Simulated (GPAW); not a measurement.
# Angle-resolved view of bilayer T-TiS2, part 3 of 4

Aim: the bands that angle-resolved photoemission would see on bilayer T-TiS2, and the vacuum level.

GPAW 26.7.0; DFT, PBE, PAW datasets of GPAW, plane waves, scalar-relativistic.

So far. Step 2 (The crystal that the slab is cut from): The DOS rests on a finite mesh, so a small value at the Fermi level is uncertain.

### 4. Layer-resolved bands, DOS and potential

This is the main run. States are solved along the surface zone's path and weighed by where they lie along the normal, since photoemission sees the top layers.

Input file run.py:

```python
import json
import numpy as np
from ase import Atoms
from ase.parallel import paropen
from gpaw import GPAW, PW, FermiDirac, Mixer, MixerDif, setup_paths

atoms = Atoms(['S', 'Ti', 'S', 'S', 'Ti', 'S'],
              cell=[[3.405645, -0.0, 0.0], [-1.702823, 2.949376, 0.0], [0.0, 0.0, 23.5425]],
              scaled_positions=[[0.333334, 0.666671, 0.698569], [-3e-06, -5e-06, 0.637881], [0.66667, 0.333335, 0.577161], [0.33333, 0.666665, 0.422839], [3e-06, 5e-06, 0.362119], [0.666666, 0.333329, 0.301431]],
              pbc=(True, True, True))
params = dict(mode=PW(420),
              xc='PBE',
              kpts={'size': (12, 12, 1), 'gamma': True},
              occupations=FermiDirac(0.02),
              nbands=-9,
              maxiter=200,
              txt='gs.txt',
              mixer=Mixer(0.05, 8, 80))
atoms.calc = calc = GPAW(**params)
atoms.get_potential_energy()
ef = calc.get_fermi_level()
nk, ns = len(calc.get_ibz_k_points()), calc.get_number_of_spins()
out = dict(free=atoms.get_potential_energy(force_consistent=True), ef=ef, nel=calc.get_number_of_electrons(), cell=atoms.cell[:], frac=atoms.get_scaled_positions(wrap=False),
           eig=[[calc.get_eigenvalues(k, s) for k in range(nk)] for s in range(ns)], forces=atoms.get_forces(apply_constraint=False))
out['v'] = calc.get_electrostatic_potential().mean(axis=(0, 1))
out['site_potential'] = calc.get_atomic_electrostatic_potentials()
dos = calc.dos(shift_fermi_level=False)
e = ef + np.arange(-30, 12, 0.05)
out['e'], out['dos'] = e - ef, dos.raw_dos(e, width=0.12)
kpts = [[0.333333, 0.333333, 0.0], [0.316667, 0.316667, 0.0], [0.3, 0.3, 0.0], [0.283333, 0.283333, 0.0], ..., [0.35, 0.3, 0.0]]  # list cut here
bands = calc.fixed_density(kpts=kpts, symmetry='off', txt='bands.txt', convergence={'bands': -2})
out['band_e'] = [[bands.get_eigenvalues(k, s) for k in range(len(kpts))] for s in range(ns)]
bands.write('bands.gpw', mode='all')
with paropen('out.json', 'w') as f:
    json.dump(out, f, default=lambda a: a.tolist())
```

On the command line:

```sh
OMP_NUM_THREADS=1 mpirun -n 4 gpaw python run.py > run.log
```

Numbers of over 12 decimals in the logs are rounded to 6 here.

What it wrote:

```text
__  _  _
 | _ |_)|_||  |
 |__||  | ||/\| - 26.7.0

units:  Angstrom and eV
cores:  4
OpenMP: True

Versions:

Paths:

Git-hashes:

OMP_NUM_THREADS: 1

Environment variables:
  GPAW_CPUPY:          False
  GPAW_DEBUG:          False
  GPAW_MPI_BACKEND:    cgpaw
  GPAW_MPI_OPTIONS:    None
  GPAW_NO_C_EXTENSION: False
  GPAW_NO_GPU_MPI:     False
  GPAW_TRACE:          False
  GPAW_USE_GPUS:       False

Input parameters:
  mode=PW(ecut=420.0),
  kpts=MonkhorstPack(size=(12, 12, 1), gamma=True),
  maxiter=200,
  mixer=Pulay(name='pulay', nmaxold=8, beta=0.05, weight=80, sigma=0.015, g_ss=None),
  nbands=-9,
  occupations=Occupations(name='fermi-dirac', width=0.02, fixmagmom=False),
  xc=XC(name='PBE')

Diagonalizing LCAO Hamiltonian
Converting LCAO to pw mode

         S

       Ti
            S

         S

       Ti
            S

Atoms  # Å, Bohr magnetons
|   | symbol |         x |         y |         z |    initial magnetic moments |
|---|--------|-----------|-----------|-----------|-----------------------------|
| 0 |      S | -0.000005 |  1.966263 | 16.446061 | ( 0.0000,  0.0000,  0.0000) |
| 1 |     Ti | -0.000002 | -0.000015 | 15.017313 | ( 0.0000,  0.0000,  0.0000) |
| 2 |      S |  1.702831 |  0.983130 | 13.587813 | ( 0.0000,  0.0000,  0.0000) |
| 3 |      S | -0.000009 |  1.966246 |  9.954687 | ( 0.0000,  0.0000,  0.0000) |
| 4 |     Ti |  0.000002 |  0.000015 |  8.525187 | ( 0.0000,  0.0000,  0.0000) |
| 5 |      S |  1.702827 |  0.983113 |  7.096439 | ( 0.0000,  0.0000,  0.0000) |

Unit cell  # Å
| periodic |         x |         y |         z |   lengths |     angles |
|----------|-----------|-----------|-----------|-----------|------------|
|      yes |  3.405645 | -0.000000 |  0.000000 |  3.405645 |  90.000000 |
|      yes | -1.702823 |  2.949376 |  0.000000 |  3.405646 |  90.000000 |
|      yes |  0.000000 |  0.000000 | 23.542500 | 23.542500 | 120.000000 |

Number of symmetries: 2
Symmetry operations  # r_c * U_cc + t_c -> r_c
|   | kind |            matrix            |
|---|------|------------------------------|
| 0 |  E   |  1, 0, 0,  0, 1, 0,  0, 0, 1 |
| 1 |  i   | -1, 0, 0,  0,-1, 0,  0, 0,-1 |

BZ-sampling:
  Number of BZ points: 144
  Number of IBZ points: 74

  Monkhorst-Pack size: [12, 12, 1]
  Monkhorst-Pack shift: [0.041667, 0.041667, 0.0]

K-points  # in reciprocal-cell coordinates
|     |                                coordinates |     weight |
|-----|--------------------------------------------|------------|
|   0 | ( -0.00000000,  -0.00000000,   0.00000000) | 0.00694444 |
|   1 | ( -0.00000000,   0.08333333,   0.00000000) | 0.01388889 |
|   2 | ( -0.00000000,   0.16666667,   0.00000000) | 0.01388889 |
|   3 | ( -0.00000000,   0.25000000,   0.00000000) | 0.01388889 |
|   4 | ( -0.00000000,   0.33333333,   0.00000000) | 0.01388889 |
|   5 | ( -0.00000000,   0.41666667,   0.00000000) | 0.01388889 |
|   6 | ( -0.00000000,   0.50000000,   0.00000000) | 0.00694444 |
|   7 | (  0.08333333,  -0.41666667,   0.00000000) | 0.01388889 |
|   8 | (  0.08333333,  -0.33333333,   0.00000000) | 0.01388889 |
|   9 | (  0.08333333,  -0.25000000,   0.00000000) | 0.01388889 |
| ... |                                            |            |
|  73 | (  0.50000000,   0.50000000,   0.00000000) | 0.00694444 |

Plane wave coefficients: 4646
Cutoff: 420.0 eV

Spin-components: 1 (collinear spins)
Bands:           33
Projectors:      32
Spin-degeneracy: 2
Datatype:        complex128

  Storage: CPU
  Wave functions: 180_317_280 bytes (45_079_320 per core)
  Projectors: 142_068_160 bytes (35_517_040 per core)

Parallelization:
  kpt:    4
  domain: 1
  band:   1

Density:
  Valence electrons: 48.0
  Components: 1
  Grid points: [ 18  18 112]
  Charge: 0.0  # |e|

Potential:
  Grid points: [ 18  18 112]

species:
  S:
    name:    Sulfur
    Z:       16.0
    valence: 6
    core:    10
    charge:  0.0  # [|e|]
    file:    S.PBE.gz
    compensation charges:
      type: gauss
      rc: 0.24  # [Å]
      lmax: 2
    cutoffs:
      filter: 1.77  # [Å]
      core: 1.66  # [Å]
    projectors
    | kind |    occ | energy [eV] | rcut [Å] |
    |------|--------|-------------|----------|
    |   3s |  2.000 |     -17.254 |    0.974 |
    |   3p |  4.000 |      -7.008 |    0.979 |
    |    s |        |       9.957 |    0.974 |
    |    p |        |      20.203 |    0.979 |
    |    d |        |       0.000 |    0.900 |

    Using partial waves for S as LCAO basis

  Ti:
    name:    Titanium
    Z:       22.0
    valence: 12
    core:    10
    charge:  0.0  # [|e|]
    file:    Ti.PBE.gz
    compensation charges:
      type: gauss
      rc: 0.38  # [Å]
      lmax: 2
    cutoffs:
      filter: 2.23  # [Å]
      core: 1.02  # [Å]
    projectors
    | kind |    occ | energy [eV] | rcut [Å] |
    |------|--------|-------------|----------|
    |   3s |  2.000 |     -62.623 |    1.270 |
    |   4s |  2.000 |      -4.466 |    1.270 |
    |   3p |  6.000 |     -38.862 |    1.058 |
    |   4p |  0.000 |      -1.466 |    1.058 |
    |   3d |  2.000 |      -4.258 |    1.058 |
    |    d |        |      22.953 |    1.058 |

    Using partial waves for Ti as LCAO basis

Reference energy: -89878.508154  # eV

eigensolver:
  PPCG
  Converge bands: occupied
  niter=2

density mixing:
  Pulay-Mixer
  Linear mixing parameters: 0.05
  Old densities: 8
  Fourier metric: weight=80, sigma=0.015

occupation numbers:
  Fermi-Dirac:
    width: 0.0200  # eV

poisson solver:
  ecut: 3360.0  # eV

xc functional:
  name: PBE with 2 nearest neighbor stencil

Initialization done in: 4.572 s

convergence criteria:
- Maximum [total energy] change in last 3 cyles: 0.0005 eV / valence electron
- Maximum integral of absolute [dens]ity change: 0.0001 electrons / valence electron
- Maximum integral of absolute [eigenst]ate change: 4e-08 eV^2 / valence electron
maximum number of iterations: 200

SCF iterations
|iter     |     time |      energy | eigst |  dens |
|---------|----------|-------------|-------|-------|
|iter:   1|       0s |  -39.050034 | +0.10 |       |
|iter:   2|       4s |  -38.524828 | -1.45 | -1.02 |
|iter:   3|       9s |  -37.599028 | -1.06 | -1.10 |
|iter:   4|      14s |  -37.492942 | -2.06 | -1.34 |
|iter:   5|      18s |  -37.391079 | -1.42 | -1.40 |
|iter:   6|      22s |  -37.609084 | -1.46 | -1.63 |
|iter:   7|      26s |  -37.394637 | -1.88 | -1.43 |
|iter:   8|      31s |  -37.383891 | -2.41 | -2.08 |
|iter:   9|      36s |  -37.384644c| -3.72 | -2.67 |
|iter:  10|      40s |  -37.384313c| -4.08 | -2.81 |
|iter:  11|      44s |  -37.384595c| -4.26 | -3.46 |
|iter:  12|      48s |  -37.384375c| -5.20 | -2.95 |
|iter:  13|      52s |  -37.384312c| -5.07 | -3.20 |
|iter:  14|      56s |  -37.384315c| -6.09 | -3.94 |
|iter:  15|      61s |  -37.384315c| -7.12 | -4.22c|
|iter:  16|      66s |  -37.384315c| -7.35 | -4.32c|
|iter:  17|      68s |  -37.384315c| -7.70c| -4.82c|

Converged in 17 steps
SCF loop duration: 72.080 s (4.240 s/step)
Energy contributions relative to reference atoms: (reference = -89878.508154)

Energy contributions:
  Kinetic:          38.009423
  Coulomb:         -43.646383
  Zero:              0.346763
  External:          0.000000
  Xc:              -32.093111
  Entropy:          -0.002012
  Spinorbit:         0.000000
  ----------------------------
  Free energy:     -37.385321
  Extrapolated:    -37.384315

dipole moment: (0.000001, 0.000001, 0.000009)  # |e|*Ang

Fermi level: -0.110
Eigenvalues  # (at kpt = [-0.000, -0.000, 0.000])
| band index |      eig [eV] | occ [0-2] |
|------------|---------------|-----------|
|          0 |       -57.833 |     2.000 |
|        ... |               |           |
|         14 |        -2.857 |     2.000 |
|         15 |        -2.857 |     2.000 |
|         16 |        -2.854 |     2.000 |
|         17 |        -2.854 |     2.000 |
|         18 |        -1.836 |     2.000 |
|         19 |        -1.277 |     2.000 |
|         20 |        -0.114 |     1.095 |
|         21 |        -0.114 |     1.095 |
|         22 |        -0.099 |     0.720 |
|         23 |        -0.099 |     0.720 |
|         24 |         0.327 |     0.000 |
|         25 |         0.327 |     0.000 |
|         26 |         0.327 |     0.000 |
|         27 |         0.328 |     0.000 |
|         28 |         0.859 |     0.000 |
|         29 |         1.059 |     0.000 |
|        ... |               |           |
|         32 |         3.480 |     0.000 |

No gap
No difference between direct/indirect transitions

Forces  # eV/Ang
|        x |        y |        z |
|----------|----------|----------|
|  0.00006 | -0.00005 | -0.01826 |  # S    0
|  0.00001 |  0.00004 | -0.01500 |  # Ti   1
| -0.00006 |  0.00002 |  0.03456 |  # S    2
|  0.00006 | -0.00002 | -0.03456 |  # S    3
| -0.00001 | -0.00004 |  0.01500 |  # Ti   4
| -0.00006 |  0.00005 |  0.01826 |  # S    5

Force computation time: 0.471  # s

timing:  # [seconds]
  Total:  168.648  # ━━━━━━━━━━━━━━━━━━━━━━━━━━━━━━━━━━━━━━━━━━━━━━━━━━━━━━━━
  Init:     4.084  # ━╸
  SCF:     72.080  # ━━━━━━━━━━━━━━━━━━━━━━━━
  Forces:   0.471  #

Max RSS: 365.086  # MiB
```

It took 2.8 min on 4 MPI ranks of Intel Xeon 6975P-C (Granite Rapids), shared host; 11 min of CPU time.

Numbers from this step:

```
free energy               : -37.39 eV
Fermi energy              : -0.1101 eV
work function, upper face : 5.766 eV
work function, lower face : 5.766 eV
DOS at the Fermi level    : 1.183 states/eV/cell
```

A(k,E), total over k along the path and E. Zero: Fermi level.

Ten even steps from '_' (0.0 eV⁻¹) to '@' (9.0 eV⁻¹), each cell a mean:
```
____..........__________________....________________________
__________......____________________....::::::::::....______
######**++==--------..______..::==******++++====++**########
==================++====----==++--::..______......__..::====
______..::--------==**##**##**==--::..____________::--..____
______________________--%%--____..::--------------::________
____________________::**--**--..____________________________
____________..::--++**..__..++++++--..______________________
________..----::++++--::::::--++--++****==------..__________
____..--::__::--::..__..::..__..::____..--==----====..______
****==....======::______________::..______..::::::==********
****####%%==::------==**####======**==--==++****####**++++**
__..--==----==::..----..__..----....------::........::==..__
::--::__..--++++--..____________--======::..__________..--::
@@**++**##++------::..______..::----==----------------==++@@
..::::::__________..::------::::______..--..________..----..
__________________________________________::--------::______
____________________________________________________________
____________________________________________________________
____________________________________________________________
____________________________________________________________
____________________________________________________________
```
Columns: k along the path (Å⁻¹) from 0 to 2.91; rows upwards: E (eV) from -7.7 to 2.75.

A(k,E), top over k along the path and E. Zero: Fermi level.

Ten even steps from '_' (0.01 eV⁻¹) to '@' (2.88 eV⁻¹), each cell a mean:
```
____..::::::..__________________....________________________
______..........____________________....::--------::....____
@@@@@@%%##++======--..______..::++##%%%%##########%%@@@@@@@@
**++**++++======++++++==--==++**==::..................--++++
______..::--======++##@@%%@@##++==::..____________::==::____
______________________--%%--..__..::--======----==::________
____________________::++--++--..____________....____________
____________..::--++**..__..++++++--..______________________
________..--::::==++--::::::--==::==****==------..__________
____..--::__::--::..__..::..__..::____..--------====..______
****==....====--::______________::..______..::::::--********
++**######==::--======##%%##++====**======++**######**++++++
____::==--====::..--==..__..--==....------::........::--..__
..--::__..--++++==..__________..--++====::..__________..--..
@@**++**##++------::....__....::----====----------------++@@
..::::..__________..::------::::______..--..________..----..
__________________________________________::--------::______
____________________________________________________________
____________________________________________________________
____________________________________________________________
____________________________________________________________
____________________________________________________________
```
Columns: k along the path (Å⁻¹) from 0 to 2.91; rows upwards: E (eV) from -7.7 to 2.75.

A(k,E), middle over k along the path and E. Zero: Fermi level.

Ten even steps from '_' (0.00 eV⁻¹) to '@' (2.37 eV⁻¹), each cell a mean:
```
____..........__________________....________________________
____________________________________________________________
--::::::::::..::::::..______....::----::....________..::::--
......::::::::--------::::::----::..__________________......
__________........::----::----::....______________..::______
______________________::**--______....::::::::::::..________
____________________::**==**==..____________________________
____________..----++**..__..++++++--..______________________
________..==--::++**--::::::--++--++####++======::__________
____..==--__::----..__..::..__..::____::====----++++::______
****==....======::______________::..______..::::::==********
######%%%%==::::--::--======--::::++==--==++******##****####
__..--==----==....::::______::::..__------::........::==..__
::--::__..--====::..____________::--====::..__________..--::
@@**++**##++------::..______....------------============++@@
..::--::__________::::------::::..____..--..________..----..
__________________________________________::--------::______
____________________________________________________________
____________________________________________________________
____________________________________________________________
____________________________________________________________
____________________________________________________________
```
Columns: k along the path (Å⁻¹) from 0 to 2.91; rows upwards: E (eV) from -7.7 to 2.75.

Peaks of A(k,E) at the labelled points: for each region the eleven nearest the zero at most, each over 6 % of that point's highest, and the highest may be left out; weight and spread sum the levels within three half widths or 0.3 eV, so near peaks share levels. Peaks of the spectral function, the first 40 of 71 rows:

```tsv
point	weight on	E (eV)	A (1/eV)	weight near the peak	rms spread of levels (eV)
K	total	-4.16	17.44	6	0.065
K	total	-2.64	8.159	6	0.122
K	total	-2.44	14.47	6	0.122
K	total	1.14	8.4	2	0.001
K	total	1.58	13.92	4	0.033
K	top	-4.16	5.479	1.84	0.063
K	top	-2.64	2.315	1.883	0.119
K	top	-2.42	4.78	1.604	0.081
K	top	1.14	3.619	0.864	0.001
K	top	1.58	5.781	1.661	0.033
K	middle	-4.18	4.471	1.598	0.068
K	middle	-2.64	2.759	1.82	0.122
K	middle	-2.44	4.135	1.82	0.122
K	middle	1.14	0.404	0.085	0.001
K	middle	1.58	1.642	0.476	0.032
Γ	total	-4.76	4.308	2	0.142
Γ	total	-4.48	4.312	2	0.142
Γ	total	-2.74	15.91	4	0.002
Γ	total	-1.72	4.202	1	0
Γ	total	-1.16	4.199	1	0
Γ	total	0	16.34	4	0.008
Γ	total	0.44	16.58	4	0
Γ	total	0.98	4.98	2	0.1
Γ	total	1.16	4.814	2	0.1
Γ	top	-4.76	1.453	0.708	0.142
Γ	top	-4.48	1.599	0.708	0.142
Γ	top	-2.74	5.721	1.439	0.002
Γ	top	-1.72	1.32	0.313	0
Γ	top	-1.16	1.345	0.32	0
Γ	top	0	4.558	1.094	0.008
Γ	top	0.44	7.102	1.737	0
Γ	top	0.98	1.759	0.673	0.1
Γ	top	1.16	1.579	0.673	0.1
Γ	middle	-4.76	1.243	0.523	0.141
Γ	middle	-4.48	1.006	0.523	0.141
Γ	middle	-2.74	2.71	0.68	0.002
Γ	middle	-1.72	1.154	0.278	0
Γ	middle	-1.16	1.102	0.264	0
Γ	middle	0	5.32	1.341	0.008
Γ	middle	0.44	0.985	0.196	0
```

The planar mean, electrostatic potential oscillates, so the rows of the table below give means over windows of 1 Å about each position, cut where the curve ends. Its maxima inside the range that stand out by 2 % of the span (Å: eV): 7.8: -5.40, 9.2: -5.41, 11.8: 5.50, 14.3: -5.41, 15.8: -5.40. Its minima: 7.1: -15.8, 8.5: -14.5, 10.0: -15.7, 13.6: -15.7, 15.0: -14.5, 16.4: -15.8.

From the Fermi level. Table of planar mean, electrostatic potential by z; means over each step:

```tsv
z (Å)	planar mean, electrostatic potential (eV)
0	5.77
1	5.77
2	5.77
3	5.77
4	5.76
5	5.68
6	3.71
7	-10.3
8	-8.76
9	-9.09
10	-10.7
11	3.34
12	5.24
13	-2.75
14	-9.66
15	-11.6
16	-9.44
17	-3.37
18	5.28
19	5.75
20	5.77
21	5.77
22	5.77
23	5.77
```

(Continued in part 4 of 4.)

[Logs are printed without paths, hosts, clocks, repeated set-up lines and the standing remarks that a program may print on its own settings, such as how far it seeks lower states.]

[Hosts, paths, dates, database ids (printed as entryN), source tags and the programs' standing remarks are cut or masked in the printed files.]

[Maps of the electrostatic potential energy from the unnamed code leave out the sawtooth potential of an applied field or a dipole correction, so their vacuum need not be flat; work functions include it.]
